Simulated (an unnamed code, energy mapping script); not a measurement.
# EuS: energy mapping under LDA+U (6 eV), part 2 of 2

How strongly do the moments of EuS couple under LDA+U (6 eV)? The plan is to run several orders and fit a Heisenberg model.

LDA with U = 6 eV on Eu f, ortho-atomic projectors; plane waves, U on orthogonalised atomic orbitals unless named otherwise, collinear spin, no spin–orbit coupling.

So far. Step 10 (Run 8 (uncompensated ++−; cell D, 6 atoms)): The run ends ferrimagnetic, 5.46 meV a magnetic atom above the parallel order of its cell. Step 11 (Parallel start in cell E (6 atoms)): The run ends ferromagnetic. For each magnetic atom its energy differs from the parallel run of the first cell by -0.12 meV, an error that one common reference would have brought in.

The database entry behind the starting cell differs from later determinations by our own check (0.1 to 0.3 % short, probably kX units), so it need not match the best structure at ambient conditions.

## (12) Uncompensated ++− start in cell E (6 atoms)

This order reverses 5.33 of the 12 neighbours at 4.21 Å, 1.33 of the 6 neighbours at 5.96 Å and 16 of the 24 neighbours at 7.30 Å, counted for an average magnetic atom.

input.yaml reads:

```yaml
crystal:
  lattice:
    - [0.0, 2.9785, 2.9785]
    - [0.0, 2.9785, -2.9785]
    - [-8.9355, -2.9785, 0.0]
  atoms:
    - { symbol: Eu, position: [0.0, 0.0, 0.0], spin: 7.0 }
    - { symbol: Eu, position: [0.333333333, 0.333333333, 0.666666667], spin: 7.0 }
    - { symbol: Eu, position: [0.666666667, 0.666666667, 0.333333333], spin: -7.0 }
    - { symbol: S, position: [0.833333333, 0.833333333, 0.666666667] }
    - { symbol: S, position: [0.166666667, 0.166666667, 0.333333333] }
    - { symbol: S, position: [0.5, 0.5, 0.0] }
magnetization:
  spin_polarized: true
kpoints:
  mp_grid: { grid: [6, 6, 6] }
hamiltonian:
  xc: lda
  hubbard:
    sites:
      - { species: Eu, l: f, u_eff: 6.0 }
      - { site: 0, l: f, u_eff: 6.0, starting_ns: [{ spin: up, occupation_matrix: eu1_major }, { spin: down, occupation_matrix: eu1_minor }] }
      - { site: 1, l: f, u_eff: 6.0, starting_ns: [{ spin: up, occupation_matrix: eu1_major }, { spin: down, occupation_matrix: eu1_minor }] }
      - { site: 2, l: f, u_eff: 6.0, starting_ns: [{ spin: up, occupation_matrix: eu1_minor }, { spin: down, occupation_matrix: eu1_major }] }
    projectors: ortho-atomic
    occupation_matrices:
      eu1_major:
        matrix:
          - [0.991, 0.0, 0.0, 0.0, 0.0, 0.0, 0.0]
          - [0.0, 0.993, 0.0, 0.0, 0.0, 0.001, 0.0]
          - [0.0, 0.0, 0.993, 0.0, 0.0, 0.0, -0.001]
          - [0.0, 0.0, 0.0, 0.994, 0.0, 0.0, 0.0]
          - [0.0, 0.0, 0.0, 0.0, 0.994, 0.0, 0.0]
          - [0.0, 0.001, 0.0, 0.0, 0.0, 0.992, 0.0]
          - [0.0, 0.0, -0.001, 0.0, 0.0, 0.0, 0.992]
      eu1_minor:
        matrix:
          - [0.003, 0.0, 0.0, 0.0, 0.0, 0.0, 0.0]
          - [0.0, 0.002, 0.0, 0.0, 0.0, -0.001, 0.0]
          - [0.0, 0.0, 0.002, 0.0, 0.0, 0.0, 0.001]
          - [0.0, 0.0, 0.0, 0.001, 0.0, 0.0, 0.0]
          - [0.0, 0.0, 0.0, 0.0, 0.001, 0.0, 0.0]
          - [0.0, -0.001, 0.0, 0.0, 0.0, 0.002, 0.0]
          - [0.0, 0.0, 0.001, 0.0, 0.0, 0.0, 0.002]
scf:
  occupations: { method: fermi_dirac, width: 0.05 }
output:
  eigenvalues: true
```

Started as:

```sh
$ dft run input.yaml --threads 4 --pin off --max-ram 8192MiB --backend cpu --events-out ev --progress --plain --runs-dir out
```

The job ended after 17 s (4 threads of Arm Neoverse V2, shared host; peak memory 1 GiB).

The run ends ferrimagnetic, 4.51 meV a magnetic atom above the parallel order of its cell.

## (13) From energies to couplings

Each energy difference is a sum of couplings weighted by the pairs that the order reverses. A few near shells are fitted to the differences by least squares. Energies are those extrapolated to zero occupation width, not the free energies F.

Energies from the parallel order of the same cell:

```
                      order  atoms  energy (meV a magnetic atom)  moments (μB)  moments kept as typed  opposed neighbours at 4.21, 5.96, 7.30 Å
         parallel in cell A      4                          0.00          6.87                    yes                                   0, 0, 0
   compensated +− in cell A      4                          7.02          6.86                    yes                                  8, 0, 16
         parallel in cell B      4                          0.00          6.87                    yes                                   0, 0, 0
   compensated +− in cell B      4                          4.15          6.87                    yes                                  6, 6, 12
         parallel in cell C      6                          0.00          6.87                    yes                                   0, 0, 0
uncompensated ++− in cell C      6                          2.81          6.87                    yes                                  4, 4, 12
         parallel in cell D      6                          0.00          6.87                    yes                                   0, 0, 0
uncompensated ++− in cell D      6                          5.46          6.86                    yes                             6.67, 2.67, 8
         parallel in cell E      6                          0.00          6.87                    yes                                   0, 0, 0
uncompensated ++− in cell E      6                          4.51          6.86                    yes                            5.33, 1.33, 16
```

Couplings from the energies, with E = −Σ J e·e over ordered pairs:

```
 pair  distance (Å)  neighbours  J (meV)
Eu–Eu          4.21          12    0.443
Eu–Eu          5.96           6  -0.0923
Eu–Eu          7.30          24  -5.5e-4
```

Adding the shell at 8.42 Å gives 0.44, -0.093, -9.5e-4 and 0.0074 meV and a mean-field temperature of 37.1 K.

In mean field these couplings order at 36.8 K, at q = 0 (the pattern repeats with the chemical cell).

## (14) Finite temperature

Mean field ignores fluctuations and overstates the ordering temperature, so the model is also sampled. The heat capacity peaks where order sets in.

Classical unit spins with these couplings on 8×8×8 copies of a cell that holds the lowest order (512 spins), heat-bath sweeps, cooled from random directions, 1009 sweeps to settle and 3027 measured at each temperature, averaged over 4 runs.

```
T (K)  order along the lowest pattern  net moment  heat capacity (k_B a spin)
 4.41                            0.95        0.95                        1.05
 7.54                            0.91        0.91                        1.08
 12.2                            0.84        0.84                        1.20
 15.4                            0.79        0.79                        1.25
 18.5                            0.73        0.73                        1.39
 23.2                            0.61        0.61                        1.79
 26.3                            0.48        0.48                        2.12
 29.5                            0.26        0.26                        1.57
 32.6                            0.16        0.16                        0.69
 37.3                            0.10        0.10                        0.37
 40.4                            0.09        0.09                        0.27
```

The smoothed heat capacity peaks at 26.6 K.

## (15) Comparison

The first set of orders, under PBE+U (6 eV), took 12 min of CPU time summed over its finished orders (seed run apart), these 12 min.

| quantity | this set | first set |
| --- | --- | --- |
| J at 4.21 Å, meV | 0.443 | 0.426 |
| J at 5.96 Å, meV | -0.0923 | -0.0800 |
| J at 7.30 Å, meV | -5.5e-4 | 2.3e-4 |
| ordering temperature, mean field, K | 36.8 | 35.9 |
| heat-capacity peak, Monte Carlo, K | 26.6 | 26.2 |

The coupling that led in the first set goes from 0.426 to 0.443 meV.

## (16) Summary of results

- lowest order tried: parallel
- largest fitted value, Eu–Eu at 4.21 Å: 0.443 meV
- ordering temperature, mean field: 36.8 K
- heat-capacity peak, Monte Carlo: 26.6 K

**Reading.** Of the orders tried, EuS prefers parallel moments under LDA+U (6 eV), and the heat capacity of the fitted model peaks near 27 K (Monte Carlo, classical spins). The coupling at 4.21 Å is 1.0 times that of the first set, at 0.98 times the CPU time. The largest fitted coupling is the Eu–Eu pair at 4.21 Å, ferromagnetic at 0.44 meV, across a ligand at about 90°. The orders also reverse pairs at 8.42 Å, which are not fitted, so the fitted values hold their part too. With 5 differences for 3 couplings the fit misses by 0.057 meV at most, a small part of the spread. Moments change by under 0.1 % against the parallel run of the same cell, so their size stays put. Monte Carlo puts the peak at 0.72 of the mean-field temperature, since mean field leaves out fluctuations. In tests on simple cubic and body-centred models such peaks lay 5 to 6 % under the bulk value. The parallel order holds 7 μB a magnetic atom, spin 3.5; the common factor (S+1)/S would raise the classical 26.6 K to 34.2 K, a correction that often overshoots. The classical value and the one scaled by (S+1)/S differ by a factor of 1.3, so closeness of either to the measured temperature is partly a matter of convention.

Computed beside measured:

```
                             quantity  measured  LDA+U (6 eV), Monte Carlo  LDA+U (6 eV), Monte Carlo × (S+1)/S
ordering temperature (spin model) (K)      16.2             26.6 (+64.2 %)                      34.2 (+111.1 %)
```

Measured values from pmc:8786971 (2022).

How well it matches: The ordering temperature is off by +64.2 % at LDA+U (6 eV), Monte Carlo: a clear miss. No cell relaxation is part of this session.

[Logs and program files are shortened in this print: banners, set-up blocks, solver, clock and traceback lines can be left out without a mark of their own.]

[Logs are printed without paths, hosts, clocks, repeated set-up lines and the standing remarks that a program may print on its own settings, such as how far it seeks lower states.]

[Hosts, paths, dates, database ids (printed as entryN), source tags and the programs' standing remarks are cut or masked in the printed files.]

[Where a cell is said to come from a database of computed structures, the database is the Materials Project.]
